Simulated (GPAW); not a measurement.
# Cost against accuracy in the optics of KF (Carobbiite), part 2 of 2

Settings are changed, step by step, from a base run on KF (Carobbiite).

GPAW 26.7.0; DFT, PBE, plane-wave PAW (GPAW data sets), scalar-relativistic, RPA, optical limit.

So far, electronic dielectric constant ε∞, mean over x, y and z (by symmetry where fewer were run): step 4 (dielectric function, RPA) 1.91.

**8. Scissors of 1.6 eV**

The input, df.py:

```python
from gpaw.response.df import DielectricFunction

df = DielectricFunction('full.gpw', frequencies={'type': 'nonlinear', 'domega0': 0.03, 'omega2': 8},
                        ecut=50,
                        eta=0.15,
                        nbands=38,
                        eshift=1.6,
                        txt='df.txt')
for direction in ['x']:
    df.get_dielectric_function(xc='RPA', direction=direction, filename=f'df_{direction}.csv')
```

The run is started by

```sh
OMP_NUM_THREADS=1 python df.py
```

Numbers of over 12 decimals in the logs are rounded to 6 here.

The log of the run:

```text
Using integrator: PointIntegrator
NonLinearFrequencyDescriptor(from 0.000 to 78.754 eV, 518 points)
Nonperiodic BCs:  [False False False]
Using integrator: PointIntegrator
NonLinearFrequencyDescriptor(from 0.000 to 78.754 eV, 518 points)
Nonperiodic BCs:  [False False False]

Calculating chi0 body with:
    Ground state adapter containing:
    Number of spins: 1
    Number of kpoints: 1331
    Number of irreducible kpoints: 56
    Number of completely occupied states: 8
    Number of partially occupied states: 8

    Linear response parametrization:
    q_c: [0.0, 0.0, 0.0]
[...]
Calculating chi0 optical extensions with:
    Ground state adapter containing:
    Number of spins: 1
    Number of kpoints: 1331
    Number of irreducible kpoints: 56
    Number of completely occupied states: 8
    Number of partially occupied states: 8

    Linear response parametrization:
    Number of frequency points: 518
    Planewave cutoff: 50.0
    Number of bands: 38
    Number of planewaves: 27
    Broadening (eta): 0.15
Integrating chi0 head and wings.

Symmetries of q_c:
    Direct symmetries (Uq -> q): 48
    Indirect symmetries (TUq -> q): 0
In total 48 allowed symmetries.

56 groups of equivalent kpoints. 95.792637% reduction.

Integral kind: spectral function wings
```

Wall time 5.8 s (1 thread of Arm Neoverse V2, shared host); peak memory 0.21 GiB.

This step gave:

```
electronic dielectric constant ε∞, mean over x, y and z (by symmetry where fewer were run) : 1.824
main peak of Im epsilon, first axis                                                        : 12.05 eV
```

The Im ε has structure finer than the step of the table below, so its rows give means over 0.5 eV, whole bins alone (the curve runs from 0 to 14.0 eV). Peaks (eV: height): base run 10.45: 1.59, 11.79: 1.26, 13.43: 1.11; scissors of 1.6 eV 12.02: 1.59, 13.43: 1.26.

The runs together. Im ε against photon energy; means over each step:

```csv
photon energy (eV),base run,scissors of 1.6 eV
0.5,8.4e-4,5.5e-4
1.0,0.00171,0.00110
1.5,0.00264,0.00169
2.0,0.00367,0.00231
2.5,0.00485,0.00299
3.0,0.00625,0.00375
3.5,0.00800,0.00463
4.0,0.0103,0.00566
4.5,0.0136,0.00691
5.0,0.0189,0.00850
5.5,0.0296,0.0106
6.0,0.0748,0.0136
6.5,0.252,0.0183
7.0,0.409,0.0272
7.5,0.466,0.0585
8.0,0.551,0.221
8.5,0.775,0.382
9.0,0.970,0.446
9.5,1.16,0.545
10.0,1.38,0.727
10.5,1.38,0.929
11.0,0.738,1.13
11.5,1.05,1.34
12.0,1.07,1.45
12.5,0.808,0.815
13.0,0.888,0.946
13.5,0.992,1.14
```

ε∞ goes from 1.91 to 1.82 and the main peak goes from 10.4 to 12.0 eV, at about the same cost with the bands' step included (this step alone took 5.8 s, against 5.8 s).

**9. Scissors of 2 eV**

df.py, as its differences from that of step 8:

```diff
@@ -6,3 +6,3 @@
                         nbands=38,
-                        eshift=1.6,
+                        eshift=2.0,
                         txt='df.txt')
```

The run is started by

```sh
OMP_NUM_THREADS=1 python df.py
```

The log of the run:

```text
Using integrator: PointIntegrator
NonLinearFrequencyDescriptor(from 0.000 to 78.754 eV, 518 points)
Nonperiodic BCs:  [False False False]
Using integrator: PointIntegrator
NonLinearFrequencyDescriptor(from 0.000 to 78.754 eV, 518 points)
Nonperiodic BCs:  [False False False]

Calculating chi0 body with:
    Ground state adapter containing:
    Number of spins: 1
    Number of kpoints: 1331
    Number of irreducible kpoints: 56
    Number of completely occupied states: 8
    Number of partially occupied states: 8

    Linear response parametrization:
    q_c: [0.0, 0.0, 0.0]
[...]
Calculating chi0 optical extensions with:
    Ground state adapter containing:
    Number of spins: 1
    Number of kpoints: 1331
    Number of irreducible kpoints: 56
    Number of completely occupied states: 8
    Number of partially occupied states: 8

    Linear response parametrization:
    Number of frequency points: 518
    Planewave cutoff: 50.0
    Number of bands: 38
    Number of planewaves: 27
    Broadening (eta): 0.15
Integrating chi0 head and wings.

Symmetries of q_c:
    Direct symmetries (Uq -> q): 48
    Indirect symmetries (TUq -> q): 0
In total 48 allowed symmetries.

56 groups of equivalent kpoints. 95.792637% reduction.

Integral kind: spectral function wings
```

Run time: 5.8 s. Hardware: 1 thread; peak memory 0.21 GiB.

Numbers from this step:

```
electronic dielectric constant ε∞, mean over x, y and z (by symmetry where fewer were run) : 1.806
main peak of Im epsilon, first axis                                                        : 12.45 eV
```

The Im ε has structure finer than the step of the table below, so its rows give means over 0.5 eV, whole bins alone (the curve runs from 0 to 14.0 eV). Peaks (eV: height): base run 10.45: 1.59, 11.79: 1.26, 13.43: 1.11; scissors of 2 eV 12.42: 1.59, 13.77: 1.26.

The runs together. Table of Im ε by photon energy; means over each step:

```csv
photon energy (eV),base run,scissors of 2 eV
0.5,8.4e-4,5.0e-4
1.0,0.00171,0.00100
1.5,0.00264,0.00153
2.0,0.00367,0.00209
2.5,0.00485,0.00269
3.0,0.00625,0.00337
3.5,0.00800,0.00413
4.0,0.0103,0.00501
4.5,0.0136,0.00607
5.0,0.0189,0.00737
5.5,0.0296,0.00903
6.0,0.0748,0.0113
6.5,0.252,0.0145
7.0,0.409,0.0197
7.5,0.466,0.0304
8.0,0.551,0.0759
8.5,0.775,0.252
9.0,0.970,0.410
9.5,1.16,0.468
10.0,1.38,0.552
10.5,1.38,0.777
11.0,0.738,0.971
11.5,1.05,1.17
12.0,1.07,1.38
12.5,0.808,1.39
13.0,0.888,0.742
13.5,0.992,1.05
```

ε∞ goes from 1.91 to 1.81 and the main peak goes from 10.4 to 12.4 eV, at about the same cost with the bands' step included (this step alone took 5.8 s, against 5.8 s).

**10. Cost and result**

Times include the step that made the bands; memory is that of the last step alone.

Times are for 1 thread of Arm Neoverse V2, shared host. Results by setting:

```csv
no.,run,"main peak of Im epsilon, first axis (eV)","electronic dielectric constant ε∞, mean over x, y and z (by symmetry where fewer were run)",time,memory (GiB)
1,"dielectric function, RPA",10.45,1.911,49 s,0.21
2,scissors of 0.4 eV,10.85,1.887,49 s,0.21
3,scissors of 0.8 eV,11.25,1.865,49 s,0.21
4,scissors of 1.2 eV,11.65,1.844,49 s,0.21
5,scissors of 1.6 eV,12.05,1.824,49 s,0.21
6,scissors of 2 eV,12.45,1.806,49 s,0.21
```

**11. Outcome**

| Quantity | Value |
| --- | --- |
| electronic dielectric constant ε∞, mean over x, y and z (by symmetry where fewer were run) (RPA) | 1.91 |
| main peak of Im epsilon, first axis | 10.4 eV |

In words: ε∞ moves most in “scissors of 2 eV” (-6 %), “scissors of 1.6 eV” (-5 %) and “scissors of 1.2 eV” (-4 %). On the mesh the gap is 6.18 eV and the least direct gap 6.18 eV. Excitons and phonon-assisted transitions are missing; PBE gaps are as a rule too small, which pulls the onset down and ε∞ up. The sum runs over mesh points, so small or evenly spaced maxima can still be ripples of the mesh. In this version of GPAW the matrix elements of the optical limit are incomplete, which can lower ε − 1 by up to a tenth where first-row anions or d states rule, and shift it by more in d metals.

[Machine, clock and banner lines and Python warnings are left out of the logs.]

[Logs are printed without paths, hosts, clocks, repeated set-up lines and the standing remarks that a program may print on its own settings, such as how far it seeks lower states.]

[Hosts, paths, dates, database ids (printed as entryN), source tags and the programs' standing remarks are cut or masked in the printed files.]
